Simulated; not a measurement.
# Heat carried by phonons in PbS (Galena, Fm-3m)

Aim: the lattice thermal conductivity of PbS (Galena) against temperature, and which phonons carry it.

Measurements to reproduce:
- thermal conductivity 2.9 W/m/K near room temperature (given in “Combining the AFLOW GIBBS and Elastic Libraries to efficiently and robustly screen thermo-mechanical properties of solids”, 2017, arXiv:1611.05714)
- thermal conductivity 2.9 W/m/K near room temperature (given in “Predicting the lattice thermal conductivity of solids by solving the Boltzmann transport equation: AFLOW - AAPL an automated, accurate and efficient framework”, 2017, arXiv:1611.05481)

Program: an electronic-structure code. Level of theory: DFT LDA, scalar-relativistic, plane waves, PAW, in the first sound run; inputs show where later runs differ. Results are calculated unless marked as measured.

The database entry behind the starting cell differs from later determinations by our own check (about 0.1 % short), so it need not match the best structure at ambient conditions.

### Step 1. Set-up

Symmetry: Fm-3m, No. 225, cubic system. The conventional cell has a = 5.931 Å, b = 5.931 Å, c = 5.931 Å, α = 90.00°, β = 90.00°, γ = 90.00°. Nearest to Pb lie 6 S at 2.97 Å. Nearest to S lie 6 Pb at 2.97 Å. Farther neighbours and most contacts between anions are not listed.

### Step 2. A first coarse run

A cheap single point shows whether the cell is a metal or an insulator and how far it is from rest; that sets the k-mesh and the occupations of what follows.

input.yaml

```yaml
crystal:
  lattice:
    - [0.0, 2.96575, 2.96575]
    - [2.96575, 0.0, 2.96575]
    - [2.96575, 2.96575, 0.0]
  atoms:
    - { symbol: Pb, position: [0.0, 0.0, 0.0] }
    - { symbol: S, position: [0.5, 0.5, 0.5] }
kpoints:
  mp_grid: { grid: [6, 6, 6] }
hamiltonian:
  xc: lda
scf:
  occupations: { method: gaussian, width: 0.1 }
output:
  forces: true
  stress: true
  eigenvalues: true
```

Command:

```
$ dft run input.yaml --threads 16 --pin off --max-ram 30720MiB --backend cpu --events-out ev --progress --plain --runs-dir out
```

Numbers of over 12 decimals in the logs are rounded to 6 here.

What it wrote:

```text
Engine: dft, aarch64-unknown-linux-gnu
Pseudopotentials: kind: paw
Pseudopotential: Pb, paw, valence charge 14, recommended cutoff 420 eV (normal), Pb.paw
Pseudopotential: S, paw, valence charge 6, recommended cutoff 420 eV (normal), S.paw
Functional definition: SPW92
  exchange = slater_x
  correlation = pw_c
Crystal: 2 atoms, lattice volume = 52.172 Å³
Basis set: ecut = 420 eV, 965 PW (Γ)
Bands: 14, of which v1, the nominal top of the filled ones, is band 10 counted from 1 (9 counted from 0)
Symmetry: 48 space group operations
Space group: Fm-3m (ITA 225), of the structure as read, at distance tolerance 3.7e-5 Å
k-points: 16 of 216
Non-local potential: Pb, projectors of the file, l = 0: 2, l = 1: 2, l = 2: 2, l = 3: 2
Non-local potential: S, projectors of the file, l = 0: 2, l = 1: 2, l = 2: 2
PAW form: soft (Blöchl's): semilocal exchange-correlation on the pseudo side does not see the compensation charge
PAW frozen core: Pb, regenerated for the run's functional, and the local potential with it (the file was generated under x = pbe(κ = 0.804, μ = 0.219515), c = pbe(β = 0.066725))
PAW frozen core: S, regenerated for the run's functional, and the local potential with it (the file was generated under x = pbe(κ = 0.804, μ = 0.219515), c = pbe(β = 0.066725))
PAW one-centre angular grid: Pb, 590 points (default); XC on 64 Gauss nodes
PAW one-centre angular grid: S, 110 points (default); XC on 64 Gauss nodes
Initial density: superposition of atomic densities (neutral atoms: chi_scale 0, normalization atom), corrected by the library's trained network
Initial wavefunctions: pseudopotential atomic-orbital guess
Functional: x = slater, c = lda
SCF iter   1: F=—  HF=-12472.947457 eV  |F-HF|=—  |Δ(HF+E_count)|=         —  Δρ=5.73e-3  dr2=2.44e-2  ethr=1.77e-3  ⟨swp⟩=5.5  Hψ=1252  notcnv=0
preconditioner: auto → none  [insulator: Δε(μ)=0.166 eV  Ē_g=15.294 eV  σ=0.100 eV  W_gap=0.76  n_scr=14 (ndim 8)  ℏωp=23.0 eV  f_vac=0.000  D(μ)=0.21/eV (n_scr^D=0)  ε∞_Penn≈3.3]
SCF iter   2: F=—  HF=-12472.939953 eV  |F-HF|=—  |Δ(HF+E_count)|=   7.50e-3  Δρ=2.62e-3  dr2=5.64e-3  ethr=1.22e-4  ⟨swp⟩=1.0  Hψ=352  notcnv=0
SCF iter   3: F=—  HF=-12472.938294 eV  |F-HF|=—  |Δ(HF+E_count)|=   1.66e-3  Δρ=2.90e-4  dr2=5.23e-5  ethr=2.82e-5  ⟨swp⟩=1.8  Hψ=244  notcnv=0
SCF iter   4: F=—  HF=-12472.938282 eV  |F-HF|=—  |Δ(HF+E_count)|=   1.14e-5  Δρ=5.33e-5  dr2=9.94e-7  ethr=2.62e-7  ⟨swp⟩=2.7  Hψ=370  notcnv=0
SCF iter   5: F=—  HF=-12472.938282 eV  |F-HF|=—  |Δ(HF+E_count)|=   1.90e-7  Δρ=1.69e-5  dr2=1.47e-7  ethr=4.97e-9  ⟨swp⟩=2.0  Hψ=384  notcnv=0
SCF iter   6: F=-12472.938282 eV  HF=-12472.938282 eV  |F-HF|=5.97e-10  |Δ(HF+E_count)|=   4.26e-8  Δρ=2.36e-6  dr2=1.95e-9  ethr=5.00e-10  ⟨swp⟩=5.7  Hψ=1142  notcnv=0
SCF 1 converged in 6 iterations: F = -12472.938282 eV  dr2 = 1.95e-9
  greatest PAW one-centre occupation: 0.982 electrons in one spin orbital (limit 2), on the Pb atom at site 0 (counted from 0), in its partial waves of l = 2
SCF converged after 6 iterations
Free energy (F): -12472.938282 eV
Harris-Foulkes:  -12472.938282 eV  (|F-HF|=5.97e-10)
Internal energy: -12472.937741 eV  (E = F + TS)
E sigma→0 (E₀):  -12472.938011 eV
Entropy (-TS):   -0.000541 eV (-0.271 meV/atom)
Fermi energy:    8.227874 eV
--- Per-component energies (eV) ---
  E_band       = -60.766870
  E_kinetic    = 393.909034
  E_local      = -1226.223859  (includes V_loc(G=0)·N_el)
  E_nonlocal   = 383.619440
  E_hartree    = 473.731080
  E_xc         = -315.713233
  E_vxc        = -221.505261  (∫ρ·V_xc dr)
  E_paw        = -10668.979333  (= ΣΔE_a)
  E_vpaw       = -338.029353  (= ΣTr[D̂ρ^β])
  E_aug_tail   = 0.000049  (compensation charges beyond the density's cutoff)
  E_ewald      = -1513.356403
  E_core_change = 0.075484  (= ΣΔE_core)
  E_smearing   = -0.000541  (= −TS)
  E_closure    = 0.000000  (closes the sum)
  Σ components = -12472.938282   (vs F -12472.938282, Δ=0.00e0)
--- Forces (eV/Å), atoms counted from 1 ---
  atom   1  Pb    -0.00000000     0.00000000     0.00000000
  atom   2  S      0.00000000     0.00000000     0.00000000
  max |Σ_I F_I| component: 4.27e-30 eV/Å
--- Stress (GPa, compression-positive) ---
       -2.638329      -0.000000       0.000000
       -0.000000      -2.638329       0.000000
        0.000000       0.000000      -2.638329
  P = ⅓ Tr σ = -2.6383 GPa (-26.383 kbar)
--- Band table (eV; the first three rows and the last of 16) ---
  k-point 0: bands = [... 6 lower, 2.0020, 5.9783, 5.9783, 5.9783, 13.2015, 13.2015, 13.2015, 14.7629]
  k-point 1: bands = [... 6 lower, 1.2630, 6.0540, 6.0540, 6.5051, 11.4113, 12.0228, 12.0228, 14.6688]
  k-point 2: bands = [... 6 lower, -0.0860, 6.2513, 6.2513, 7.3594, 9.4803, 10.5656, 10.5656, 15.3477]
  k-point 15: bands = [... 6 lower, 0.2198, 3.2591, 4.1357, 6.3228, 11.1752, 12.2815, 13.1272, 14.8779]
```

The job ended after 0.51 s (16 threads of Arm Neoverse N1, shared host; peak memory 0.35 GiB; 2.4 s of CPU time).

Numbers from this step:

```
pressure          : -2.638 GPa
volume per atom   : 26.09 Å³
gap on the k-mesh : 0.2324 eV
```

The start is under -2.6 GPa at this level and looks like an insulator or semiconductor on this mesh.

### Step 3. Relaxation

Phonons are second derivatives about a minimum, so cell and atoms are relaxed first, inside the symmetry of the start.

input.yaml, the sections that differ from step 2:

```yaml
kpoints:
  mp_grid: { grid: [10, 10, 10] }
scf:
  occupations: { method: gaussian, width: 0.01 }
output:
  forces: true
  stress: true
  eigenvalues: true
  write_density: true
  write_potential: true
  elf: true
  volumetric_format: npy
relax:
  adjacent_minimum: "off"
  f_tol: 0.005
  max_steps: 80
  cell: { stress_tol: 0.05 }
# crystal, hamiltonian: as in step 2
```

What it wrote:

```text
[...]
Crystal: 2 atoms, lattice volume = 52.172 Å³
Basis set: ecut = 420 eV, 965 PW (Γ)
Bands: 14, of which v1, the nominal top of the filled ones, is band 10 counted from 1 (9 counted from 0)
Symmetry: 48 space group operations
[...]
k-points: 47 of 1000
[...]
SCF iter   1: F=—  HF=-12472.943873 eV  |F-HF|=—  |Δ(HF+E_count)|=         —  Δρ=5.54e-3  dr2=2.19e-2  ethr=1.77e-3  ⟨swp⟩=6.4  Hψ=4006  notcnv=0
[...]
SCF iter   6: F=-12472.935493 eV  HF=-12472.935493 eV  |F-HF|=1.70e-9  |Δ(HF+E_count)|=   6.89e-8  Δρ=3.00e-6  dr2=4.03e-9  ethr=5.00e-10  ⟨swp⟩=9.0  Hψ=4627  notcnv=0
SCF 1 converged in 6 iterations: F = -12472.935493 eV  dr2 = 4.03e-9
[...]
relax step   1: F+E_penalty+E_count = -12472.93549306 eV  Δ(F+E_penalty+E_count) = +0.000e0 eV  max|allowed force component| = 4.536e-30 eV/Å  Δτ_max = 0.0000 Å  P = -2.580 GPa  Ω = 52.172 Å³  (6 SCF iters, dr2 threshold 1.00e-7 eV, accepted)
Crystal: 2 atoms, lattice volume = 48.565 Å³
Basis set: ecut = 420 eV, 941 PW (Γ)
[...]
iter 1 solved again at ethr=8.91e-6 eV; its pass at ethr=3.10e-3 eV (dr2=1.78e-3 eV) is discarded
[...]
SCF iter   6: F=-12472.946631 eV  HF=-12472.946631 eV  |F-HF|=2.18e-11  |Δ(HF+E_count)|=  8.91e-11  Δρ=2.92e-7  dr2=3.31e-11  ethr=3.40e-11  ⟨swp⟩=5.1  Hψ=3497  notcnv=0
SCF 2 converged in 6 iterations: F = -12472.946631 eV  dr2 = 3.31e-11
relax step   2: F+E_penalty+E_count = -12472.94663144 eV  Δ(F+E_penalty+E_count) = -1.114e-2 eV  max|allowed force component| = 1.693e-30 eV/Å  Δτ_max = 0.0000 Å  P = +1.835 GPa  Ω = 48.565 Å³  energy of the carried Pulay correction = +3.751e-4 eV  (6 SCF iters, dr2 threshold 2.00e-7 eV, accepted)
Crystal: 2 atoms, lattice volume = 50.002 Å³
[...]
SCF iter   6: F=-12472.954280 eV  HF=-12472.954280 eV  |F-HF|=2.00e-11  |Δ(HF+E_count)|=  1.49e-10  Δρ=2.72e-7  dr2=2.63e-11  ethr=5.88e-12  ⟨swp⟩=4.4  Hψ=3190  notcnv=0
SCF 3 converged in 6 iterations: F = -12472.954280 eV  dr2 = 2.63e-11
relax step   3: F+E_penalty+E_count = -12472.95427993 eV  Δ(F+E_penalty+E_count) = -7.648e-3 eV  max|allowed force component| = 2.268e-30 eV/Å  Δτ_max = 0.0000 Å  P = -0.065 GPa  Ω = 50.002 Å³  energy of the carried Pulay correction = +2.225e-4 eV  (6 SCF iters, dr2 threshold 2.00e-7 eV, accepted)
[...]
relax step   4: F+E_penalty+E_count = -12472.95429532 eV  Δ(F+E_penalty+E_count) = -1.539e-5 eV  max|allowed force component| = 2.860e-30 eV/Å  Δτ_max = 0.0000 Å  P = +0.001 GPa  Ω = 49.951 Å³  energy of the carried Pulay correction = +2.278e-4 eV  (6 SCF iters, accepted)
[...]
SCF iter   8: F=-12472.954080 eV  HF=-12472.954080 eV  |F-HF|=0.00e0  |Δ(HF+E_count)|=  3.64e-12  Δρ=3.47e-10  dr2=6.10e-17  ethr=1.00e-12  ⟨swp⟩=2.6  Hψ=1781  notcnv=0
SCF 5 converged in 8 iterations: F = -12472.954080 eV  dr2 = 6.10e-17
relax step   5: F+E_penalty+E_count = -12472.95408019 eV  Δ(F+E_penalty+E_count) = +2.151e-4 eV  max|allowed force component| = 2.465e-30 eV/Å  Δτ_max = 0.0000 Å  P = -0.001 GPa  Ω = 49.951 Å³  stress off target by 1.43e-3 GPa  SCF on the basis re-selected at this cell (its energy is not comparable with the rows above)  (8 SCF iters)
basis re-selected at this cell: Δ(F+E_penalty+E_count) = +2.151e-4 eV, ΔP = -0.002 GPa vs the last step (what re-selecting the basis moved, of the pressure what is left beyond the Pulay correction that the steps carried, after the strain that the cell walked since its last selection, with what the two solves' SCF thresholds leave and, on support functions, any second-order correction that the steps lacked; it is no m [...]
SCF converged after 8 iterations
Free energy (F): -12472.954080 eV
[...]
Internal energy: -12472.954080 eV  (E = F + TS)
E sigma→0 (E₀):  -12472.954080 eV
Fermi energy:    8.902246 eV
[...]
--- Stress (GPa, compression-positive) ---
       -0.001435      -0.000000      -0.000000
       -0.000000      -0.001435      -0.000000
       -0.000000      -0.000000      -0.001435
  P = ⅓ Tr σ = -0.0014 GPa (-0.014 kbar)
--- Band table (eV; the first three rows and the last of 47) ---
  k-point 0: bands = [... 6 lower, 2.7884, 6.4656, 6.4656, 6.4656, 14.0323, 14.0323, 14.0323, 15.3543]
  k-point 1: bands = [... 6 lower, 2.4399, 6.4957, 6.4957, 6.7303, 13.0765, 13.4331, 13.4331, 15.3374]
  k-point 2: bands = [... 6 lower, 1.6377, 6.5838, 6.5838, 7.2874, 11.6730, 12.3958, 12.3958, 15.3444]
  k-point 46: bands = [... 6 lower, 0.6568, 3.7601, 4.3274, 7.3676, 11.2995, 13.0930, 13.7097, 16.1564]
--- Relaxed structure (4 steps of the walk, 4 accepted, 1 SCFs on fresh bases) ---
  F+E_penalty+E_count = -12472.95408019 eV   max|allowed force component| = 2.465e-30 eV/Å   (the final SCF, on the basis selected at the relaxed cell)
  cell:  # Å, volume = 49.9511 Å³
    - [0, 2.923065, 2.923065]
    - [2.923065, 0, 2.923065]
    - [2.923065, 2.923065, 0]
  atoms:
    - { symbol: Pb, position: [0, 0, 0] }
    - { symbol: S, position: [0.5, 0.5, 0.5] }
```

It took 2.8 s on 16 threads; peak memory 0.44 GiB.

Relaxation path:

| step | energy less that of the first step (eV) | largest force component (eV/Å) | pressure (GPa) | volume (Å³) |
| --- | --- | --- | --- | --- |
| 1 | 0.0000 | 0.0000 | -2.58 | 52.17 |
| 2 | -0.0111 | 0.0000 | 1.83 | 48.57 |
| 3 | -0.0188 | 0.0000 | -0.06 | 50.00 |
| 4 | -0.0188 | 0.0000 | 0.00 | 49.95 |
| 5* | -0.0186 | 0.0000 | 0.00 | 49.95 |

Relaxation steps marked * repeat the geometry before them on a plane-wave basis chosen anew for their cell, so energy and pressure can jump there.

Forces are held to the 48 operations that the run works with; a distortion that breaks them can't arise in this run.

| conventional cell, symmetrised | before | after | change |
| --- | --- | --- | --- |
| a (Å) | 5.931 | 5.846 | -1.4 % |
| b (Å) | 5.931 | 5.846 | -1.4 % |
| c (Å) | 5.931 | 5.846 | -1.4 % |
| volume (Å³/atom) | 26.09 | 24.98 | -4.3 % |

Final coordinates:

```cif
data_structure
_symmetry_space_group_name_H-M 'P 1'
_symmetry_Int_Tables_number 1
_cell_length_a 4.1338
_cell_length_b 4.1338
_cell_length_c 4.1338
_cell_angle_alpha 60.000
_cell_angle_beta 60.000
_cell_angle_gamma 60.000
_cell_volume 49.95
loop_
_atom_site_label
_atom_site_type_symbol
_atom_site_fract_x
_atom_site_fract_y
_atom_site_fract_z
_atom_site_occupancy
Pb1 Pb 0.00000 0.00000 0.00000 1
S2 S 0.50000 0.50000 0.50000 1
```

Numbers from this step:

```yaml
pressure: -0.001435 GPa
volume_per_atom: 24.98 Å³
gap_on_the_k_mesh: 0.06444 eV
```

Electrostatic potential energy in the ac plane of the conventional cell at fractional y = 0.000, with atoms of Pb and S within 0.2 Å of it. With pseudopotentials it is smooth inside the atoms' cores, unlike the true potential.

Ten even steps from '_' (-32 eV) to '@' (12 eV), each cell a mean:
```
::__::%%@@%%::__....**@@%%++__..
____++%%@@@@**::::==%%@@@@##::__
==**%%@@@@@@@@%%##%%@@@@@@@@##++
%%@@@@@@@@@@@@@@@@@@@@@@@@@@@@%%
@@@@@@@@@@@@%%%%##%%@@@@@@@@@@@@
++##@@@@@@%%++::..--##@@@@@@%%**
__::##@@@@**________--%%@@%%==..
::__++@@%%==__::--__..##@@##::..
....**@@%%++__..::__::%%@@%%::__
::==%%@@@@##::______++%%@@@@**::
##%%@@@@@@@@##++==**%%@@@@@@@@%%
@@@@@@@@@@@@@@%%%%@@@@@@@@@@@@@@
##%%@@@@@@@@@@@@@@@@@@@@@@@@%%%%
..--##@@@@@@%%**++##@@@@@@%%++::
____--%%@@%%==..__::##@@@@**____
--__..##@@##::..::__++@@%%==__::
```
Columns run along a (5.8 Å; values clipped at the 3rd and 97th percentile), rows up along c (5.8 Å), edges of the conventional cell, whose origin can differ from the input's. Atoms in or near the plane, at fractional coordinates: Pb at (0.00, 0.00), Pb at (0.50, 0.50), S at (0.50, 0.00), S at (0.00, 0.50).

Valence density in the ac plane of the conventional cell at fractional y = 0.000, with atoms of Pb and S within 0.2 Å of it. It is the smooth field of the valence electrons, not physical close to the nuclei.

Ten steps, logarithmic in the rise over the least value, from '_' (0.06 × 1e0 e/Å³) to '@' (8.73 × 1e0 e/Å³), each cell a mean:
```
@@%%++--::--++++==++==::::==##@@
##**==::..--==++++++--::..--++##
==--::____..----==--::..__..--==
::::..______..::::::..______..::
--::..______::----::..____..::::
====::....::==++**++--....::--==
++++==::::--**%%%%##++::::--++++
--++==--::==##@@@@%%**--::==++==
==++==::::==##@@@@%%++--::--++++
++++--::..--++####**==::..--==++
==--::..__..--====--::____..----
::::..______..::::::..______..::
--::..____..::::--::..______::--
**++--....::--======::....::==++
%%##++::::--++++++++==::::--**%%
@@%%**--::==++==--++==--::==##@@
```
Columns run along a (5.8 Å), rows up along c (5.8 Å), edges of the conventional cell, whose origin can differ from the input's. Atoms in or near the plane, at fractional coordinates: Pb at (0.00, 0.00), Pb at (0.50, 0.50), S at (0.50, 0.00), S at (0.00, 0.50).

ELF in the ac plane of the conventional cell at fractional y = 0.000, with atoms of Pb and S within 0.2 Å of it. It is the smooth field of the valence electrons, not physical close to the nuclei.

Ten even steps from '_' (0.02) to '@' (0.83), each cell a mean:
```
__::==--==@@@@++--%%@@**::==--__
--====::--##@@@@@@@@@@++::--==--
====--..::++##@@@@%%**--..::--==
--::..____::--====--::..__..::::
****==..__..::------::....--++**
@@@@%%==..--========--::::**@@@@
##@@@@**::====::..--==----%%@@%%
..##@@**--==--____..==--==@@@@--
--%%@@**::==--____::==--==@@@@++
@@@@@@++::--==----====::--##@@@@
@@%%**--..::--======--..::++##@@
==--::..__..::::--::..____::--==
----::....--++******==..__..::--
====--::::**@@@@@@@@%%==..--====
..--==----%%@@%%##@@@@**::====::
__..==--==@@@@--..##@@**--==--__
```
Columns run along a (5.8 Å), rows up along c (5.8 Å), edges of the conventional cell, whose origin can differ from the input's. Atoms in or near the plane, at fractional coordinates: Pb at (0.00, 0.00), Pb at (0.50, 0.50), S at (0.50, 0.00), S at (0.00, 0.50).

The relaxation ends with a pressure of 0.00 GPa.

### Step 4. Relaxing to small residual forces and stress

The thresholds are tightened for a last relaxation ahead of the phonons, and where mesh or smearing change with them the cell follows.

input.yaml

```yaml
crystal:
  lattice:
    - [0.0, 2.9230646697, 2.9230646697]
    - [2.9230646697, 0.0, 2.9230646697]
    - [2.9230646697, 2.9230646697, 0.0]
  atoms:
    - { symbol: Pb, position: [0.0, 0.0, 0.0] }
    - { symbol: S, position: [0.5, 0.5, 0.5] }
kpoints:
  mp_grid: { grid: [12, 12, 12] }
hamiltonian:
  xc: lda
scf:
  occupations: { method: gaussian, width: 0.01 }
output:
  forces: true
  stress: true
  eigenvalues: true
relax:
  adjacent_minimum: "off"
  f_tol: 0.001
  max_steps: 60
  cell: { stress_tol: 0.01 }
```

What it wrote:

```text
[...]
Crystal: 2 atoms, lattice volume = 49.951 Å³
Basis set: ecut = 420 eV, 941 PW (Γ)
Bands: 14, of which v1, the nominal top of the filled ones, is band 10 counted from 1 (9 counted from 0)
Symmetry: 48 space group operations
[...]
k-points: 72 of 1728
[...]
k-point 71: bands = [... 6 lower, 0.5922, 4.0333, 4.0333, 7.7394, 10.8570, 13.3989, 13.3989, 16.9500]
--- Relaxed structure (1 steps of the walk, 1 accepted, 1 SCFs on fresh bases) ---
[...]
cell:  # Å, volume = 49.9511 Å³
    - [0.0, 2.9230646697, 2.9230646697]
    - [2.9230646697, 0.0, 2.9230646697]
    - [2.9230646697, 2.9230646697, 0.0]
  atoms:
    - { symbol: Pb, position: [0.0, 0.0, 0.0] }
    - { symbol: S, position: [0.5, 0.5, 0.5] }
[key lines of the parts left out:]
SCF converged after 8 iterations
Free energy (F): -12472.953931 eV
Fermi energy:    8.902335 eV
P = ⅓ Tr σ = -0.0001 GPa (-0.001 kbar)
```

Wall time 1.6 s (16 threads); peak memory 0.45 GiB; 14 s of CPU time.

Little changed from the start: no atom moved by 0.005 Å and no cell edge by 0.1 %.

This step gave:

```yaml
pressure: -7.59e-5 GPa
gap_on_the_k_mesh: 0.06431 eV
```

The residual pressure is -7.6e-5 GPa, small enough for phonons.

### Step 5. A faulty attempt

This input was changed on purpose, to see how the program answers.

input.yaml, the sections that differ from step 4:

```yaml
kpoints:
  mp_grid: { grid: [8, 8, 8] }
scf:
  occupations: { method: gaussian, width: 0.01 }
  max_iter: 80
output:
  eigenvalues: true
phonons:
  supercell: [2, 2, 2]
  dielectric: false
  lattice_thermal_conductivity:
    qmesh: [9, 9, 9]
    temperatures: [300]
    isotope_mass_variance:
      - { species: Pb, variance: 1.944e-05 }
      - { species: S, variance: 0.0001651 }
# crystal, hamiltonian: as in step 4
# relax: removed
```

What it wrote:

```text
Error: invalid value for `phonons.lattice_thermal_conductivity`: set without third_order — the Boltzmann solve scatters phonons through the third-order force constants, which that block's batch computes; add phonons.third_order (supercell and pair_cutoff), or remove lattice_thermal_conductivity
```

It took 0.04 s on 16 threads; peak memory 0.031 GiB.

The input was rejected at the start.

The program's message: “Error: invalid value for `phonons.lattice_thermal_conductivity`: set without third_order — the Boltzmann solve scatters phonons through the third-order force constants, which that block's batch comput …”

The fault put into the input: a conductivity without third-order constants.

[end of part 1 of 2]

[Logs are printed without paths, hosts, clocks, repeated set-up lines and the standing remarks that a program may print on its own settings, such as how far it seeks lower states.]

[Hosts, paths, dates, database ids (printed as entryN), source tags and the programs' standing remarks are cut or masked in the printed files.]

[A step with changed settings may run another functional than the one named; its input shows which.]
